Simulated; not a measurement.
## Cr3Te4: which magnetic order is lowest

A self-consistent run ends on one state, which hangs on the start. Several orders of Cr3Te4 are therefore started and their energies compared.

Main program and level: unnamed code; PBEsol with U = 3.5 eV on Cr d; plane-wave spin-polarised DFT, collinear, default PAW files, self-consistent single point.

## (1) Set-up

The structure is monoclinic, space group C2/m (No. 12). Conventional cell: a = 14.252 Å, b = 4.003 Å, c = 6.984 Å, α = 90.00°, β = 118.07°, γ = 90.00°. Nearest to Cr lie 6 Te at 2.80 to 2.83 Å. Nearest to Cr lie 6 Te at 2.72 to 2.85 Å. Nearest to Te lie 5 Cr at 2.81 to 2.85 Å. Nearest to Te lie 4 Cr at 2.72 to 2.80 Å. Farther neighbours and most contacts between anions are not listed.

## (2) Order 1, typed as ferro +++

The first start has every moment pointing the same way.

Contents of input.yaml:

```yaml
crystal:
  lattice:
    - [7.1258971325, -2.00129484, 0.0]
    - [7.1258971325, 2.00129484, 0.0]
    - [-3.2858711977, 0.0, 6.1627202627]
  atoms:
    - { symbol: Cr, position: [0.0, 0.0, 0.0], spin: 3.0 }
    - { symbol: Cr, position: [0.7406675, 0.7406675, 0.72285042], spin: 3.0 }
    - { symbol: Cr, position: [0.2593325, 0.2593325, 0.27714958], spin: 3.0 }
    - { symbol: Te, position: [0.63333127, 0.63333127, 0.9733652] }
    - { symbol: Te, position: [0.36666873, 0.36666873, 0.0266348] }
    - { symbol: Te, position: [0.87738752, 0.87738752, 0.54784175] }
    - { symbol: Te, position: [0.12261248, 0.12261248, 0.45215825] }
magnetization:
  spin_polarized: true
kpoints:
  mp_grid: { grid: [8, 8, 6] }
hamiltonian:
  xc: pbesol
  hubbard: { sites: [{ species: Cr, l: d, u_eff: 3.5 }] }
scf:
  occupations: { method: fermi_dirac, width: 0.05 }
checkpoint:
  write: ground.run
  compress: false
  write_wavefunctions: false
  write_every: 100000
output:
  write_density: true
  write_potential: true
  elf: true
  volumetric_format: npy
```

The run is started by

```bash
$ dft run input.yaml --threads 4 --pin off --max-ram 15360MiB --backend cpu --events-out ev --progress --plain --runs-dir out
```

Numbers of over 12 decimals in the logs are rounded to 6 here.

The program printed:

```text
Cr: projections on atomic orbitals take those of the free atom [Ne] 3s2 3p6 3d5 4s1, of charge +0.00 (hamiltonian.pseudopotentials.projection_atoms); the dataset's partial waves leave at most 7.0e-7 of an orbital's norm unspanned inside its sphere
Te: projections on atomic orbitals take those of the free atom [Kr] 4d10 5s2 5p4, of charge +0.00 (hamiltonian.pseudopotentials.projection_atoms); the dataset's partial waves leave at most 7.8e-6 of an orbital's norm unspanned inside its sphere
Engine: dft, aarch64-unknown-linux-gnu
Pseudopotentials: kind: paw
Pseudopotential: Cr, paw, valence charge 14, recommended cutoff 420 eV (normal), Cr.paw
Pseudopotential: Te, paw, valence charge 16, recommended cutoff 420 eV (normal), Te.paw
Functional definition: PBEsol
  exchange = pbesol_x
  correlation = pbesol_c
Crystal: 7 atoms, lattice volume = 175.773 Å³
Basis set: ecut = 420 eV, 3461 PW (Γ)
Bands: 69, of which v1, the nominal top of the filled ones, is band 53 counted from 1 (52 counted from 0)
Symmetry: 4 space group operations
Space group: C2/m (ITA 12), of the structure as read, at distance tolerance 5.6e-5 Å
Magnetic group: BNS 12.58 (UNI 65), of the structure as read, at distance tolerance 5.6e-5 Å
k-points: 114 of 384
Non-local potential: Cr, projectors of the file, l = 0: 3, l = 1: 2, l = 2: 3, l = 3: 1
Non-local potential: Te, projectors of the file, l = 0: 2, l = 1: 2, l = 2: 2, l = 3: 2
PAW form: soft (Blöchl's): semilocal exchange-correlation on the pseudo side does not see the compensation charge
PAW frozen core: Cr, regenerated for the run's functional, and the local potential with it (the file was generated under x = pbe(κ = 0.804, μ = 0.219515), c = pbe(β = 0.066725))
PAW frozen core: Te, regenerated for the run's functional, and the local potential with it (the file was generated under x = pbe(κ = 0.804, μ = 0.219515), c = pbe(β = 0.066725))
PAW one-centre angular grid: Cr, 590 points (default); XC on 64 Gauss nodes
PAW one-centre angular grid: Te, 590 points (default); XC on 64 Gauss nodes
Initial density: superposition of atomic densities (chi_scale 0.1, normalization cell)
Starting moments: Σ|m| = 9 μB on 3 of 7 sites
Initial wavefunctions: pseudopotential atomic-orbital guess
Functional: x = pbesol(κ = 0.804, μ = 0.123457), c = pbesol(β = 0.046)
SCF iter   1: F=—  HF=-37649.289350 eV  |F-HF|=—  |Δ(HF+E_count)|=         —  Δρ=4.97e-2 (↑4.97e-2 ↓4.20e-2)  dr2=1.53e1  dr2_m=5.85e-1  M=10.000 μB ∫|m|=11.282 μB  β_m=1.00  ethr=3.10e-3  ⟨swp⟩=6.8  Hψ=59812  notcnv=0  defer=17
preconditioner: auto → Kerker (q_TF=auto, 2.508 Å⁻¹)  [metal: Δε(μ)=0.012 eV  Ē_g=8.127 eV  σ=0.050 eV  W_gap=0.06  n_scr=46 (ndim 8)  ℏωp=18.2 eV  f_vac=0.014  D(μ)=2.55/eV (n_scr^D=6)]
spin=Collinear: Kerker preconditioning applied to the charge; magnetization (m = ρ↑ − ρ↓) channel mixes plain (no charge-response kernel on spin).
SCF iter   2: F=—  HF=-37648.725423 eV  |F-HF|=—  |Δ(HF+E_count)|=   5.64e-1  Δρ=2.76e-2 (↑1.24e-2 ↓2.76e-2)  dr2=1.55e0  dr2_m=4.69e-1  M=10.036 μB ∫|m|=12.786 μB  β_m=1.00  ethr=3.10e-3  ⟨swp⟩=3.0  Hψ=31159  notcnv=0  defer=1027
SCF iter   3: F=—  HF=-37648.645419 eV  |F-HF|=—  |Δ(HF+E_count)|=   8.00e-2  Δρ=1.19e-2 (↑1.19e-2 ↓8.97e-3)  dr2=2.65e-1  dr2_m=9.68e-2  M=10.087 μB ∫|m|=13.434 μB  β_m=1.00  ethr=1.46e-3  ⟨swp⟩=2.2  Hψ=20091  notcnv=0  defer=1058
SCF iter   4: F=—  HF=-37648.802171 eV  |F-HF|=—  |Δ(HF+E_count)|=   1.57e-1  Δρ=5.62e-3 (↑5.62e-3 ↓2.94e-3)  dr2=1.34e-1  dr2_m=4.57e-3  M=10.057 μB ∫|m|=13.490 μB  β_m=0.30  ethr=2.50e-4  ⟨swp⟩=2.8  Hψ=30411  notcnv=0  defer=1058
SCF iter   5: F=—  HF=-37648.991340 eV  |F-HF|=—  |Δ(HF+E_count)|=   1.89e-1  Δρ=4.35e-3 (↑4.35e-3 ↓1.29e-3)  dr2=5.39e-2  dr2_m=1.07e-2  M=10.103 μB ∫|m|=13.714 μB  β_m=1.00  ethr=1.27e-4  ⟨swp⟩=2.5  Hψ=21317  notcnv=0  defer=1062
SCF iter   6: F=—  HF=-37649.074011 eV  |F-HF|=—  |Δ(HF+E_count)|=   8.27e-2  Δρ=1.46e-3 (↑1.46e-3 ↓5.43e-4)  dr2=8.15e-3  dr2_m=7.95e-4  M=10.096 μB ∫|m|=13.777 μB  β_m=1.00  ethr=5.08e-5  ⟨swp⟩=2.7  Hψ=26955  notcnv=0  defer=1078
SCF iter   7: F=—  HF=-37649.136381 eV  |F-HF|=—  |Δ(HF+E_count)|=   6.24e-2  Δρ=1.31e-3 (↑1.31e-3 ↓7.68e-4)  dr2=6.32e-3  dr2_m=2.40e-4  M=10.087 μB ∫|m|=13.779 μB  β_m=0.30  ethr=7.68e-6  ⟨swp⟩=2.2  Hψ=28214  notcnv=0  defer=1072
Mixer restart at iter 7: flushing history
spin-set hold released at iteration 7 (site moments contracting): the magnetisation degrees of freedom join the quasi-Newton model from the next iteration; the mixer history was flushed
SCF iter   8: F=—  HF=-37649.171847 eV  |F-HF|=—  |Δ(HF+E_count)|=   3.55e-2  Δρ=6.89e-4 (↑5.71e-4 ↓6.89e-4)  dr2=2.42e-3  dr2_m=6.09e-5  M=10.092 μB ∫|m|=13.808 μB  β_m=0.65  ethr=5.96e-6  ⟨swp⟩=1.1  Hψ=14788  notcnv=0  defer=1071
SCF iter   9: F=—  HF=-37649.208278 eV  |F-HF|=—  |Δ(HF+E_count)|=   3.64e-2  Δρ=6.31e-4 (↑6.31e-4 ↓4.42e-4)  dr2=1.46e-3  dr2_m=1.94e-4  M=10.100 μB ∫|m|=13.879 μB  β_m=0.63  ethr=2.29e-6  ⟨swp⟩=2.2  Hψ=28447  notcnv=0  defer=1062
SCF iter  10: F=—  HF=-37649.208270 eV  |F-HF|=—  |Δ(HF+E_count)|=   8.00e-6  Δρ=6.30e-4 (↑6.30e-4 ↓1.90e-4)  dr2=8.78e-4  dr2_m=2.16e-4  M=10.103 μB ∫|m|=13.897 μB  β_m=0.66  ethr=1.38e-6  ⟨swp⟩=2.0  Hψ=26699  notcnv=0  defer=1059
SCF iter  11: F=—  HF=-37649.208309 eV  |F-HF|=—  |Δ(HF+E_count)|=   3.91e-5  Δρ=3.62e-4 (↑3.62e-4 ↓7.63e-5)  dr2=3.71e-4  dr2_m=6.44e-5  M=10.103 μB ∫|m|=13.905 μB  β_m=0.67  ethr=8.28e-7  ⟨swp⟩=1.5  Hψ=14958  notcnv=0  defer=1059
SCF iter  12: F=—  HF=-37649.208301 eV  |F-HF|=—  |Δ(HF+E_count)|=   7.56e-6  Δρ=1.48e-4 (↑1.48e-4 ↓4.45e-5)  dr2=8.27e-5  dr2_m=7.68e-6  M=10.101 μB ∫|m|=13.906 μB  β_m=0.67  ethr=3.50e-7  ⟨swp⟩=2.0  Hψ=20555  notcnv=0  defer=1059
SCF iter  13: F=—  HF=-37649.208300 eV  |F-HF|=—  |Δ(HF+E_count)|=   1.01e-6  Δρ=6.72e-5 (↑6.72e-5 ↓2.72e-5)  dr2=2.88e-5  dr2_m=1.46e-6  M=10.102 μB ∫|m|=13.907 μB  β_m=0.84  ethr=7.80e-8  ⟨swp⟩=1.5  Hψ=15969  notcnv=0  defer=1058
SCF iter  14: F=—  HF=-37649.208301 eV  |F-HF|=—  |Δ(HF+E_count)|=   8.61e-7  Δρ=1.46e-5 (↑1.46e-5 ↓1.15e-5)  dr2=3.23e-6  dr2_m=3.97e-8  M=10.102 μB ∫|m|=13.908 μB  β_m=0.88  ethr=2.72e-8  ⟨swp⟩=2.0  Hψ=18475  notcnv=0  defer=1058
SCF iter  15: F=—  HF=-37649.208302 eV  |F-HF|=—  |Δ(HF+E_count)|=   4.03e-7  Δρ=1.17e-5 (↑1.17e-5 ↓6.73e-6)  dr2=7.86e-7  dr2_m=2.53e-8  M=10.102 μB ∫|m|=13.908 μB  β_m=0.94  ethr=3.05e-9  ⟨swp⟩=2.0  Hψ=19330  notcnv=0  defer=1058
iter 16 met the thresholds in force, and the SCF goes on: an eigenvalue changes by 0.503 meV, over its tolerance of 0.500 meV (output.eigenvalues, Limitations)
SCF iter  16: F=-37649.208302 eV  HF=-37649.208302 eV  |F-HF|=1.78e-9  |Δ(HF+E_count)|=   1.60e-8  Δρ=2.32e-6 (↑2.32e-6 ↓1.21e-6)  dr2=2.37e-8  dr2_m=1.94e-9  M=10.102 μB ∫|m|=13.907 μB  β_m=0.91  ethr=9.43e-11  ⟨swp⟩=9.8  Hψ=56441  notcnv=0
SCF iter  17: F=-37649.208302 eV  HF=-37649.208302 eV  |F-HF|=3.90e-9  |Δ(HF+E_count)|=   6.96e-9  Δρ=1.67e-6 (↑1.67e-6 ↓6.28e-7)  dr2=1.01e-8  dr2_m=1.09e-9  M=10.102 μB ∫|m|=13.907 μB  ethr=2.24e-11  ⟨swp⟩=1.0  Hψ=40674  notcnv=0
SCF 1 converged in 17 iterations: F = -37649.208302 eV  dr2 = 1.01e-8
  greatest PAW one-centre occupation: 1.000 electrons in one spin orbital (limit 2), on the Cr atom at site 2 (counted from 0), in its partial waves of l = 0
SCF converged after 17 iterations
an eigenvalue changed by more than its tolerance at an iteration that met the thresholds in force, so the SCF went on 1 time: the last check found none over its tolerance
Magnetization: 10.1017 μB (58.0509 up, 47.9491 down)
Absolute magnetization: 13.9203 μB (∫|ρ↑−ρ↓|, with the PAW one-centre terms)
Spin contamination: 1.4168 ħ² per cell (⟨S²⟩ above its minimum at these occupations)
Per-site moments (μB) at R_I (Å): [(3.777789, 1.154500), (3.610994, 1.123408), (3.610994, 1.123408), (-0.309284, 1.160848), (-0.309284, 1.160848), (-0.332580, 1.123408), (-0.332580, 1.123408)]
Free energy (F): -37649.208302 eV
Harris-Foulkes:  -37649.208302 eV  (|F-HF|=3.90e-9)
Internal energy: -37649.187968 eV  (E = F + TS)
E sigma→0 (E₀):  -37649.198135 eV
Entropy (-TS):   -0.020334 eV (-2.905 meV/atom)
Fermi energy:    10.213747 eV
--- Per-component energies (eV) ---
  E_band       = -1729.584246
  E_kinetic    = 1752.513279
  E_local      = -10394.932135  (includes V_loc(G=0)·N_el)
  E_nonlocal   = -969.030156
  E_hartree    = 5552.624495
  E_xc         = -904.554368
  E_vxc        = -943.031348  (∫ρ·V_xc dr)
  E_hubbard    = 4.148567  (on-site DFT+U / exact-exchange correction)
  E_vhub       = -17.488655  (the Hubbard potential's part of the band-sum identity)
  E_paw        = -21858.203982  (= ΣΔE_a)
  E_vpaw       = -2262.869569  (= ΣTr[D̂ρ^β])
  E_aug_tail   = 0.000338  (compensation charges beyond the density's cutoff)
  E_ewald      = -10833.733266
  E_core_change = 1.979259  (= ΣΔE_core)
  E_smearing   = -0.020334  (= −TS)
  E_closure    = 0.000000  (closes the sum)
  Σ components = -37649.208302   (vs F -37649.208302, Δ=0.00e0)
--- Band table (eV; the first three rows and the last of 228) ---
  k-point 0 ↑: bands = [... 49 lower, 7.7525, 7.7737, 7.8395, 7.8663, 8.7335, 9.8205, 10.2418, 10.4055, ... 12 higher]
  k-point 1 ↑: bands = [... 49 lower, 7.6429, 7.8722, 7.9447, 8.0445, 8.6944, 9.6582, 9.7516, 10.2574, ... 12 higher]
  k-point 2 ↑: bands = [... 49 lower, 7.6137, 7.9320, 8.1495, 8.1964, 8.6192, 9.0135, 9.4164, 9.7415, ... 12 higher]
  k-point 113 ↓: bands = [... 49 lower, 13.0108, 13.3453, 13.3759, 13.6845, 13.9344, 13.9525, 13.9636, 14.0946, ... 12 higher]
Occupation matrices written to <dir>
```

The job ended after 77 s (4 threads of Arm Neoverse V2, shared host; peak memory 2.4 GiB).

Site moment by atom:

| atom | site moment (μB) |
| --- | --- |
| Cr1 | 3.78 |
| Cr2 | 3.61 |
| Cr3 | 3.61 |
| Te4 | -0.31 |
| Te5 | -0.31 |
| Te6 | -0.33 |
| Te7 | -0.33 |

The run ends ferromagnetic, with moments up to 3.78 μB.

Spin density in the ac plane of the conventional cell at fractional y = 0.000, with atoms of Cr and Te within 0.2 Å of it.

Ten even steps from '0' (-0.1 e/Å³) to '9' (5.0 e/Å³), each cell a mean:
```
6200000000000000000000000000000000000037
1000000000000000000000000000000000000012
0000000000000000000000000000000000000000
0000000000000000000000000000023200000000
0000000000000000000000000000267300000000
0000000000000000000000000001485100000000
0000000000000000000000000001331000000000
0000000000000000000000000000100000000000
0000000000000000000000000000000000000000
0000000000000000000000000000000000000000
0000000000000000000000000000000000000000
0000000000121000000000000000000000000000
0000000001552000000000000000000000000000
0000000014961000000000000000000000000000
0000000014520000000000000000000000000000
0000000011100000000000000000000000000000
1100000000000000000000000000000000000000
4310000000000000000000000000000000000002
9410000000000000000000000000000000000016
```
Columns run along a (14.3 Å), rows up along c (7.0 Å), edges of the conventional cell, whose origin can differ from the input's. Atoms in or near the plane, at fractional coordinates: Cr at (0.00, 0.00), Cr at (0.74, 0.72), Cr at (0.26, 0.28), Te at (0.63, 0.97), Te at (0.37, 0.03), Te at (0.88, 0.55), Te at (0.12, 0.45).

Valence density in the ac plane of the conventional cell at fractional y = 0.000, with atoms of Cr and Te within 0.2 Å of it. It is the smooth field of the valence electrons, not physical close to the nuclei.

Ten steps, logarithmic in the rise over the least value, from '0' (0 e/Å³) to '9' (20 e/Å³), each cell a mean:
```
9621000000124786321001258985210000001379
5310000000123543210001357763211111001356
2100000000122221100001245432123321001233
1000000000111110000001222221367631111111
0000000000000000000000111112699731112221
0000000110000000000000000014898521233321
0000112211000000000000000014775222466421
0001233321000000000000000012432124788521
0012566421000000000000000011111136898421
0125898521101100000000000000001236875210
0137997321122110000000000000001234542100
1246874222564210000000000000001122221000
1234432226886210000000000000000111100000
1122221148995211100000000000000000000000
1111111258863111211000000001110000000000
1221111245531223322100000112110000000001
4431101122112356632100011233211000000012
8752100111113688742100123665310000000136
9841000000124798631001236886310000001259
```
Columns run along a (14.3 Å), rows up along c (7.0 Å), edges of the conventional cell, whose origin can differ from the input's. Atoms in or near the plane, at fractional coordinates: Cr at (0.00, 0.00), Cr at (0.74, 0.72), Cr at (0.26, 0.28), Te at (0.63, 0.97), Te at (0.37, 0.03), Te at (0.88, 0.55), Te at (0.12, 0.45).

ELF in the ac plane of the conventional cell at fractional y = 0.000, with atoms of Cr and Te within 0.2 Å of it. It is the smooth field of the valence electrons, not physical close to the nuclei.

Ten even steps from '0' (0.01) to '9' (0.93), each cell a mean:
```
9621111002554102454225530003552111111379
5211100002554344542136531135631111111256
1110000002566555310146544466323321111122
2100000002456542100146666763257631233332
3100001111233210000025677632699732466665
4100134432110000000012443214898525655566
4113565554200000000000111114775246432467
3136655554210011000000001112332464100366
1366422455311111100000001111113552001465
2564100355211111100000011111114542013662
4652001463121111100000001111014544346631
5652124642454211100000000000013555565312
6654456525886212221100000000012455542002
5766665248995224564210000001111222210002
3455542258862367776420000134432110000002
1222221146523665566520013456653100000011
3421111112236642356521245555564100001112
8751111111355300146522454323553100011126
9841111111454100255313542002553101111259
```
Columns run along a (14.3 Å), rows up along c (7.0 Å), edges of the conventional cell, whose origin can differ from the input's. Atoms in or near the plane, at fractional coordinates: Cr at (0.00, 0.00), Cr at (0.74, 0.72), Cr at (0.26, 0.28), Te at (0.63, 0.97), Te at (0.37, 0.03), Te at (0.88, 0.55), Te at (0.12, 0.45).

[end of part 1 of 3]

[Logs and program files are shortened in this print: banners, set-up blocks, solver, clock and traceback lines can be left out without a mark of their own.]

[Logs are printed without paths, hosts, clocks, repeated set-up lines and the standing remarks that a program may print on its own settings, such as how far it seeks lower states.]

[Hosts, paths, dates, database ids (printed as entryN), source tags and the programs' standing remarks are cut or masked in the printed files.]

[Where a cell is said to come from a database of computed structures, the database is the Materials Project.]
